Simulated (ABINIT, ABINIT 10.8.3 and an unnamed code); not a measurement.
# SF6 (Im-3m): Bethe-Salpeter spectra with ABINIT

Aim: the absorption spectrum of SF6 (Im-3m) with electron-hole interaction, and what each part of the kernel does.

Calculated with ABINIT 10.8.3 and the unnamed code; LDA and many-body steps on it, plane waves.

## 1. The structure

Symmetry: Im-3m, No. 229, cubic system. The conventional cell has a = 5.747 Å, b = 5.747 Å, c = 5.747 Å, α = 90.00°, β = 90.00°, γ = 90.00°. Nearest to S lie 6 F at 1.58 Å. Nearest to F lie 1 S at 1.58 Å. Farther neighbours and most contacts between anions are not listed.

The cell and positions are those that the Materials Project relaxed with its own functionals (PBE, PBE+U or r2SCAN), kept fixed.

## 2. Empty states on the mesh, 2×2×2 mesh, 76 bands

This step: ABINIT 10.8.3; DFT, LDA, plane waves, norm-conserving pseudopotentials.

The sums over transitions need many empty states on a uniform mesh; this step solves for them.

run.abi reads:

```
acell 3*1.0 Angstrom
rprim 
  -2.873504736200 2.873504736200 2.873504736200
  2.873504736200 -2.873504736200 2.873504736200
  2.873504736200 2.873504736200 -2.873504736200
ntypat 2
znucl 16 9
natom 7
typat 1 2 2 2 2 2 2
xred 
  0.000000000000 0.000000000000 0.000000000000
  0.725627210000 0.725627210000 0.000000000000
  0.274372790000 0.274372790000 0.000000000000
  0.000000000000 0.274372790000 0.274372790000
  0.000000000000 0.725627210000 0.725627210000
  0.725627210000 0.000000000000 0.725627210000
  0.274372790000 0.000000000000 0.274372790000
pp_dirpath "pseudos"
pseudos "S.upf, F.upf"
ecut 36
ngkpt 2 2 2
nshiftk 1
shiftk 0 0 0
kptopt 1
chksymbreak 0
iscf -2
irdden 1
istwfk *1
nband 76
nbdbuf 6
tolwfr 1e-09
nstep 60
prtvol 0
indata_prefix "in"
outdata_prefix "out"
tmpdata_prefix "tmp"
```

Launch:

```console
$ OMP_NUM_THREADS=1 mpirun -n 4 abinit run.abi > log
```

Numbers of over 12 decimals in the logs are rounded to 6 here.

The program printed:

```text
.Version 10.8.3 of ABINIT. v10.8.2 released Aug 2026.

 Symmetries : space group Im -3 m (#229); Bravais cI (body-center cubic)
[... echo of the input left out ...]
== DATASET  1 ==================================================================
-   mpi_nproc: 4, omp_nthreads: 1 (-1 if OMP is not activated)
-    --> not optimal distribution: autoparal keyword recommended in input file <--

--- !DatasetInfo
iteration_state: {dtset: 1, }
dimensions: {natom: 7, nkpt: 3, mband: 76, nsppol: 1, nspinor: 1, nspden: 1, mpw: 6620, }
cutoff_energies: {ecut:  36.0, pawecutdg:  -1.0, }
[...]
0.98743    1.03305    1.03305    1.03305    1.09249    1.09249    1.09249    1.09332
   1.09332    1.16398    1.16398    1.16398    1.17411    1.22609    1.22609    1.22609
   1.34851    1.37378    1.37412    1.37875
 prteigrs : prtvol=0 or 1, do not print more k-points.

== END DATASET(S) ==============================================================
================================================================================

 -outvars: echo values of variables after computation  --------
            nband          76
             nkpt           3
          spgroup         229
 [... the other variables as echoed above ...]

 Calculation completed.
```

Run time: 24 s. Hardware: 4 MPI ranks of Arm Neoverse N1, shared host; peak memory 0.33 GiB; 95 s of CPU time.

This step gave:

| Item | Value |
| --- | --- |
| gap | 6.132 eV |
| k of the valence top | 0, 0, 0 |
| k of the conduction bottom | 0, 0, 0 |
| least direct gap | 6.132 eV |
| k points computed | 3 |
| lowest point of the top converged band, above the valence top | 37.03 eV |

On this mesh the gap is 6.132 eV.

The density comes from a self-consistent run that is not shown.

## 3. Screening, 2×2×2 mesh, 70 bands, screening to 98 eV

The RPA dielectric matrix is built and inverted for each q.

This step: RPA screening on LDA, plane waves, norm-conserving pseudopotentials.

run.abi: that of step 2 with these lines changed.

```diff
@@ -25,10 +25,11 @@
 chksymbreak 0
-iscf -2
-irdden 1
 istwfk *1
-nband 76
-nbdbuf 6
-tolwfr 1e-09
-nstep 60
-prtvol 0
+occopt 1
+irdwfk 1
+optdriver 3
+nband 70
+ecuteps 3.6
+inclvkb 2
+awtr 1
+symchi 1
 indata_prefix "in"
```

The program printed:

```text
.Version 10.8.3 of ABINIT. v10.8.2 released Aug 2026.

 Symmetries : space group Im -3 m (#229); Bravais cI (body-center cubic)
[... echo of the input left out ...]
== DATASET  1 ==================================================================
-   mpi_nproc: 4, omp_nthreads: 1 (-1 if OMP is not activated)

--- !DatasetInfo
iteration_state: {dtset: 1, }
dimensions: {natom: 7, nkpt: 3, mband: 70, nsppol: 1, nspinor: 1, nspden: 1, mpw: 6620, }
cutoff_energies: {ecut:  36.0, pawecutdg:  -1.0, }
[...]
--------------------------------------------------------------------------------
[... chi0 elements left out ...]
 For q-point:  0.000010 0.000020 0.000030
  dielectric constant =   1.7358
  dielectric constant without local fields =   1.9529

  Average fulfillment of the sum rule on Im[epsilon] for q-point    1 :     27.77  [%]
[... wings left out ...]
  q-point number  2        q = ( 0.500000, 0.000000, 0.000000) [r.l.u.]
--------------------------------------------------------------------------------
[... chi0 elements left out ...]
  Average fulfillment of the sum rule on Im[epsilon] for q-point    2 :     34.12  [%]

 [... 1 further q-points ...]
```

Run time: 14 s. Hardware: 4 MPI ranks; peak memory 0.72 GiB; 55 s of CPU time.

This step gave:

```
ε∞ with local fields, on this mesh, along the program's q direction : 1.736
the same without local fields                                       : 1.953
plasma frequency                                                    : 26.41 eV
plane waves in the screening matrix                                 : 201
```

Local fields lower ε∞ by 11 %. On a Γ-centred mesh this coarse the value itself is usually too large, while a short band sum pulls it down.

## 4. Self-energy, 2×2×2 mesh, 70 bands, screening to 98 eV

The self-energy is evaluated for the states that the input lists, and the levels follow from it, in one-shot runs by the linearised quasiparticle equation.

This step: G0W0 on LDA, plane waves, norm-conserving pseudopotentials.

run.abi: that of step 3 with these lines changed.

```diff
@@ -28,8 +28,15 @@
 irdwfk 1
-optdriver 3
+optdriver 4
 nband 70
+gwcalctyp 0
+ecutsigx 36
+symsigma 1
+nkptgw 1
+kptgw 
+  0.0000000000 0.0000000000 0.0000000000
+bdgw 
+  22 26
 ecuteps 3.6
-inclvkb 2
-awtr 1
-symchi 1
+irdscr 1
+ppmodel 1
 indata_prefix "in"
```

The program printed:

```text
.Version 10.8.3 of ABINIT. v10.8.2 released Aug 2026.

 Symmetries : space group Im -3 m (#229); Bravais cI (body-center cubic)
[... echo of the input left out ...]
== DATASET  1 ==================================================================
-   mpi_nproc: 4, omp_nthreads: 1 (-1 if OMP is not activated)

--- !DatasetInfo
iteration_state: {dtset: 1, }
dimensions: {natom: 7, nkpt: 3, mband: 70, nsppol: 1, nspinor: 1, nspden: 1, mpw: 6620, }
cutoff_energies: {ecut:  36.0, pawecutdg:  -1.0, }
[...]
24  -3.665 -23.540 -31.261   4.839   0.837  -0.194 -25.953  -2.413  -6.078
       25   2.467 -18.486 -12.553  -1.868   0.877  -0.140 -14.921   3.565   6.032
       26   6.635 -10.216  -5.170  -2.036   0.909  -0.100  -7.480   2.736   9.371

== END DATASET(S) ==============================================================
================================================================================

 -outvars: echo values of variables after computation  --------
           etotal      0.0000000000E+00
            nband          70
             nkpt           3
          spgroup         229
 [... the other variables as echoed above ...]

 Calculation completed.
```

Wall time 5.2 s (4 MPI ranks); peak memory 0.7 GiB.

This step gave:

```
G0W0 gap on the points computed              : 12.11 eV
starting gap on the mesh                     : 6.132 eV
k of the valence top                         : 0, 0, 0
k of the conduction bottom                   : 0, 0, 0
least direct G0W0 gap on the computed points : 12.11 eV
```

The gap on the mesh goes from 6.13 eV to 12.11 eV, a correction of +5.98 eV.

The gap opens by 5.978 eV; the next steps shift the empty bands rigidly by 5.978 eV.

## 5. Excitons

Optical absorption needs the electron-hole interaction, solved here in a basis of vertical transitions on the mesh.

This step: Bethe-Salpeter equation on LDA with a scissors shift, plane waves, norm-conserving pseudopotentials.

run.abi: that of step 4 with these lines changed.

```diff
@@ -28,15 +28,17 @@
 irdwfk 1
-optdriver 4
-nband 70
-gwcalctyp 0
-ecutsigx 36
-symsigma 1
-nkptgw 1
-kptgw 
-  0.0000000000 0.0000000000 0.0000000000
-bdgw 
-  22 26
+optdriver 99
+bs_calctype 1
+mbpt_sciss 5.978 eV
+bs_loband 11
+nband 26
+bs_exchange_term 1
+bs_coulomb_term 11
+bs_coupling 0
+bs_algorithm 1
+bs_freq_mesh 0 18 0.1 eV
+zcut 0.15 eV
 ecuteps 3.6
+ecutwfn 18
+inclvkb 2
 irdscr 1
-ppmodel 1
 indata_prefix "in"
```

The program printed:

```text
.Version 10.8.3 of ABINIT. v10.8.2 released Aug 2026.

 Symmetries : space group Im -3 m (#229); Bravais cI (body-center cubic)
[... echo of the input left out ...]
== DATASET  1 ==================================================================
-   mpi_nproc: 4, omp_nthreads: 1 (-1 if OMP is not activated)

--- !DatasetInfo
iteration_state: {dtset: 1, }
dimensions: {natom: 7, nkpt: 3, mband: 26, nsppol: 1, nspinor: 1, nspden: 1, mpw: 2382, }
cutoff_energies: {ecut:  18.0, pawecutdg:  -1.0, }
electrons: {nelect:   4.80000000E+01, charge:   0.00000000E+00, occopt:   1.00000000E+00, tsmear:   1.00000000E-02, }

 Exciton: Calculation of dielectric properties by solving the Bethe-Salpeter equation
 in frequency domain and reciprocal space on a transitions basis set.
 Based on a program developed by L. Reining, V. Olevano, F. Sottile,
 S. Albrecht, and G. Onida. Incorporated in ABINIT by M. Giantomassi.

.Using double precision arithmetic ; gwpc =  8

[... cell and pseudopotentials left out ...]
--------------------------------------------------------------------------------

 ==== K-mesh for the wavefunctions ====
 Number of points in the irreducible wedge :     3
[... list of points left out ...]
 Together with 48 symmetry operations and time-reversal symmetry
 yields     8 points in the full Brillouin Zone.

 ==== Q-mesh for the screening function ====
 Number of points in the irreducible wedge :     3
[... list of points left out ...]
 Together with 48 symmetry operations and time-reversal symmetry
 yields     8 points in the full Brillouin Zone.

 vcoul_init : cutoff-mode = AUXILIARY_FUNCTION
 q-points for optical limit:   1
     1)      0.000010    0.000020    0.000030
 setmesh: FFT mesh size selected  =    24x   24x   24
          total number of points  =        13824

 ==== Fundamental parameters for the solution of the Bethe-Salpeter equation: ====
 Algorithm: Direct diagonalization.
 Dimension of the v, W matrices,  npweps  = 201
 Cutoff for the wavefunctions,    npwwfn  = 2315
 Number of k-points in the IBZ,   nkibz   = 3
 Highest empty band included,     nband   = 26
 === Spin UP ===
 Number of resonant transitions          224
 Lowest occupied state                   11
 Highest occupied state                  24
 Lowest unoccupied state                 25
 Highest unoccupied state                26
 Minimum frequency [eV]           Emin    =   0.00
 Maximum frequency [eV]           Emax    =  18.00
 Frequency step [eV]              dE      =   0.10
 Lorentzian broadening [eV]       eta     =   0.15
 RPA L0 with KS energies and KS wavefunctions
 Scissors operator energy [eV] =          5.98
 Local fields effects (v term) included
 Excitonic effects (W term) included
 Full W_GG' included
 W is read from an external SCR file
 Resonant-only calculation (Hermitian case)

 Calculating epsilon_Macro(q-->0,w), along the following directions:
 q = (  1.222210  0.000000  0.000000) [r.l.u.]
 q = (  0.000000  1.222210  0.000000) [r.l.u.]
 q = (  0.000000  0.000000  1.222210) [r.l.u.]
 q = ( -0.864233  0.864233  0.864233) [r.l.u.]
 q = (  0.864233 -0.864233  0.864233) [r.l.u.]
 q = (  0.864233  0.864233 -0.864233) [r.l.u.]
 Number of electrons calculated from density =   47.8913; Expected =   48.0000
 average of density, n =  0.074776
 r_s =    1.4725
 omega_plasma =   26.3778 [eV]

. Writing resonant excitonic Hamiltonian on file out_BSR; file size=   0.00 [Gb].
 Direct diagonalization of the resonant excitonic Hamiltonian, Matrix size= 224
. Using LAPACK sequential version.
 Excitonic eigenvalues in eV up to n=   32
   8.73111   8.76843   8.77930   9.77722   9.84033   9.91179  10.08394  10.16398
  10.32698  10.33047  10.35336  10.36881  10.78137  10.81681  10.85901  10.95211
  11.01413  11.02680  11.05702  11.08212  11.11241  11.20512  11.21325  11.27331
  11.28463  11.30633  11.34601  11.34961  11.37112  11.38371  11.40951  11.45717

 First excitonic eigenvalue=    8.73 [eV]
 Last  excitonic eigenvalue=   19.67 [eV]

 GW  direct gap      12.11  0.00 [eV]
 EXC direct gap       8.73  0.00 [eV]
 EXC binding energy   3.38  0.00 [eV]

 Excitonic eigenvalues up to the GW energy gap [eV]
  1 (  8.73  0.00)
  2 (  8.77  0.00)
  3 (  8.78  0.00)
  4 (  9.78  0.00)
  5 (  9.84  0.00)
  6 (  9.91  0.00)
[...]
43 ( 12.05  0.00)
 44 ( 12.07  0.00)
 45 ( 12.09  0.00)

 Macroscopic dielectric function:
 omega [eV] <KS_RPA_nlf>  <GW_RPA_nlf>  <BSE>
   0.0000   1.1969   0.0000   1.1233   0.0000   1.1501   0.0000
   0.1000   1.1969   0.0001   1.1233   0.0000   1.1501   0.0000
   0.2000   1.1970   0.0001   1.1233   0.0000   1.1501   0.0001
   0.3000   1.1971   0.0002   1.1233   0.0000   1.1502   0.0001
   0.4000   1.1972   0.0003   1.1233   0.0001   1.1502   0.0001
   0.5000   1.1974   0.0003   1.1234   0.0001   1.1503   0.0001
   0.6000   1.1977   0.0004   1.1234   0.0001   1.1504   0.0002
   0.7000   1.1980   0.0005   1.1235   0.0001   1.1505   0.0002
   0.8000   1.1983   0.0005   1.1236   0.0001   1.1507   0.0002
   0.9000   1.1987   0.0006   1.1237   0.0001   1.1508   0.0003

 Writing KS-RPA macroscopic dielectric function without local fields to file: out_RPA_NLF_MDF
 Writing GW-RPA macroscopic dielectric function without local fields to file: out_GW_NLF_MDF
 Writing EXC Macroscopic dielectric function to file: out_EXC_MDF

== END DATASET(S) ==============================================================
================================================================================

 -outvars: echo values of variables after computation  --------
           etotal      0.0000000000E+00
            nband          26
             nkpt           3
          spgroup         229
 [... the other variables as echoed above ...]

 Calculation completed.
```

The job ended after 9.3 s (4 MPI ranks; peak memory 0.39 GiB; 37 s of CPU time).

Numbers from this step:

* direct gap of the transition levels: 12.11 eV
* transitions in the window: 224
* first strong exciton (over a fiftieth of the strongest listed): 10.08 eV
* lowest state: 8.731 eV
* binding of the lowest state below the direct gap: 3.379 eV
* Coulomb term of one mesh cell: 2.583 eV

The binding is 1.3 times the screened Coulomb term of one mesh cell (2.58 eV), so it is not shown settled.

The lowest state lies at 8.731 eV, 3.379 eV under the direct gap.

Lines within 3 meV are set at the lowest of them, and the highest group, which the list may cut short, is left out. Exciton lines, with heights relative to the strongest:

```csv
position (eV),"oscillator strength, relative"
8.731,0.1
8.768,1.2
8.779,1.5
9.777,0.3
9.840,0.8
9.912,1.8
10.084,76
10.164,57
10.327,0.4
10.331,100
10.353,12
10.369,14
10.781,1.1
10.817,35
10.859,39
```

The ε₂ has structure finer than the step of the table below, so its rows give means over 1 eV, whole bins alone (the curve runs from 0 to 18 eV). Peaks (eV: height): BSE 10.3: 1.11, 14.8: 0.692, 17.3: 1.69; no electron-hole interaction 13.3: 0.818, 14.4: 1.65, 17.1: 0.999; Kohn-Sham, no shift 7.3: 0.866, 8.4: 1.69, 11.1: 0.988, 13.8: 1.94, 15.7: 0.358.

Mean over the three Cartesian directions of q; broadening 0.15 eV; transition window only. Limits: finite bands, cutoff and mesh; coarse k mesh; exciton not shown settled in the k mesh. ε₂ against photon energy; means over each step:

```csv
photon energy (eV),BSE,no electron-hole interaction,"Kohn-Sham, no shift"
1,2.9e-4,1.5e-4,6.8e-4
2,6.1e-4,3.0e-4,0.00148
3,9.9e-4,4.7e-4,0.00260
4,0.00149,6.7e-4,0.00445
5,0.00223,9.1e-4,0.00842
6,0.00341,0.00122,0.0226
7,0.00571,0.00164,0.325
8,0.0121,0.00227,0.581
9,0.0427,0.00326,0.299
10,0.596,0.00504,0.0532
11,0.364,0.00901,0.479
12,0.187,0.0237,0.141
13,0.0491,0.331,0.126
14,0.0956,0.600,0.859
15,0.421,0.276,0.119
16,0.0801,0.0540,0.138
17,0.713,0.485,0.0129
```

## 6. Triplet (no exchange term)

run.abi: that of step 5 with these lines changed.

```diff
@@ -31,5 +31,5 @@
 mbpt_sciss 5.978 eV
-bs_loband 11
+bs_loband 15
 nband 26
-bs_exchange_term 1
+bs_exchange_term 0
 bs_coulomb_term 11
@@ -37,3 +37,3 @@
 bs_algorithm 1
-bs_freq_mesh 0 18 0.1 eV
+bs_freq_mesh 0 16 0.1 eV
 zcut 0.15 eV
```

The program printed:

```text
.Version 10.8.3 of ABINIT. v10.8.2 released Aug 2026.

 Symmetries : space group Im -3 m (#229); Bravais cI (body-center cubic)
[... echo of the input left out ...]
== DATASET  1 ==================================================================
-   mpi_nproc: 4, omp_nthreads: 1 (-1 if OMP is not activated)

--- !DatasetInfo
iteration_state: {dtset: 1, }
dimensions: {natom: 7, nkpt: 3, mband: 26, nsppol: 1, nspinor: 1, nspden: 1, mpw: 2382, }
cutoff_energies: {ecut:  18.0, pawecutdg:  -1.0, }
electrons: {nelect:   4.80000000E+01, charge:   0.00000000E+00, occopt:   1.00000000E+00, tsmear:   1.00000000E-02, }

 Exciton: Calculation of dielectric properties by solving the Bethe-Salpeter equation
 in frequency domain and reciprocal space on a transitions basis set.
 Based on a program developed by L. Reining, V. Olevano, F. Sottile,
 S. Albrecht, and G. Onida. Incorporated in ABINIT by M. Giantomassi.

.Using double precision arithmetic ; gwpc =  8

[... cell and pseudopotentials left out ...]
--------------------------------------------------------------------------------

 ==== K-mesh for the wavefunctions ====
 Number of points in the irreducible wedge :     3
[... list of points left out ...]
 Together with 48 symmetry operations and time-reversal symmetry
 yields     8 points in the full Brillouin Zone.

 ==== Q-mesh for the screening function ====
 Number of points in the irreducible wedge :     3
[... list of points left out ...]
 Together with 48 symmetry operations and time-reversal symmetry
 yields     8 points in the full Brillouin Zone.

 vcoul_init : cutoff-mode = AUXILIARY_FUNCTION
 q-points for optical limit:   1
     1)      0.000010    0.000020    0.000030
 setmesh: FFT mesh size selected  =    24x   24x   24
[...]
average of density, n =  0.074776
 r_s =    1.4725
 omega_plasma =   26.3778 [eV]

. Writing resonant excitonic Hamiltonian on file out_BSR; file size=   0.00 [Gb].
 Direct diagonalization of the resonant excitonic Hamiltonian, Matrix size= 160
. Using LAPACK sequential version.
 Excitonic eigenvalues in eV up to n=   32
   8.63374   8.66540   8.67703   9.70979   9.77523   9.80484   9.84716   9.94045
  10.04642  10.32274  10.33414  10.33718  10.73026  10.75338  10.77344  10.96910
  11.01274  11.03188  11.05070  11.08512  11.12619  11.20801  11.21402  11.27407
  11.29885  11.30645  11.34599  11.34961  11.38598  11.39684  11.51147  11.55511

 First excitonic eigenvalue=    8.63 [eV]
 Last  excitonic eigenvalue=   19.16 [eV]

 GW  direct gap      12.11  0.00 [eV]
 EXC direct gap       8.63  0.00 [eV]
 EXC binding energy   3.48  0.00 [eV]

 Excitonic eigenvalues up to the GW energy gap [eV]
  1 (  8.63  0.00)
  2 (  8.67  0.00)
  3 (  8.68  0.00)
[...]
44 ( 12.08  0.00)
 45 ( 12.10  0.00)

 Macroscopic dielectric function:
 omega [eV] <KS_RPA_nlf>  <GW_RPA_nlf>  <BSE>
   0.0000   1.1806   0.0000   1.1117   0.0000   1.1453   0.0000
   0.1000   1.1807   0.0001   1.1117   0.0000   1.1453   0.0000
   0.2000   1.1807   0.0001   1.1117   0.0000   1.1453   0.0001
[...]
0.8000   1.1820   0.0005   1.1120   0.0001   1.1460   0.0003
   0.9000   1.1824   0.0006   1.1120   0.0001   1.1462   0.0003

 Writing KS-RPA macroscopic dielectric function without local fields to file: out_RPA_NLF_MDF
 Writing GW-RPA macroscopic dielectric function without local fields to file: out_GW_NLF_MDF
 Writing EXC Macroscopic dielectric function to file: out_EXC_MDF

== END DATASET(S) ==============================================================
================================================================================

 -outvars: echo values of variables after computation  --------
           etotal      0.0000000000E+00
            nband          26
             nkpt           3
          spgroup         229
 [... the other variables as echoed above ...]

 Calculation completed.
```

The job ended after 6.8 s (4 MPI ranks; peak memory 0.38 GiB; 27 s of CPU time).

The lowest triplet lies at 8.634 eV; without spin-orbit coupling triplets are dark, so no spectrum is read.

[end of part 1 of 3]

[Paths, hosts, dates, memory and timing lines, banners, echoed tables and standing remarks are left out of the program output.]

[Logs are printed without paths, hosts, clocks, repeated set-up lines and the standing remarks that a program may print on its own settings, such as how far it seeks lower states.]

[Runs of the session that timed out or met a known fault of the program may be left out.]

[Hosts, paths, dates, database ids (printed as entryN), source tags and the programs' standing remarks are cut or masked in the printed files.]

[G0W0 gaps are taken among the corrected bands and points alone; a level outside them can change the order at an edge.]

[Where the unnamed code stands beside ABINIT at settings called matched, ABINIT's density can come from a denser mesh and the files from another edition; pairs whose starting gaps differed by over 0.03 eV were left out, so agreement reads better than it is.]
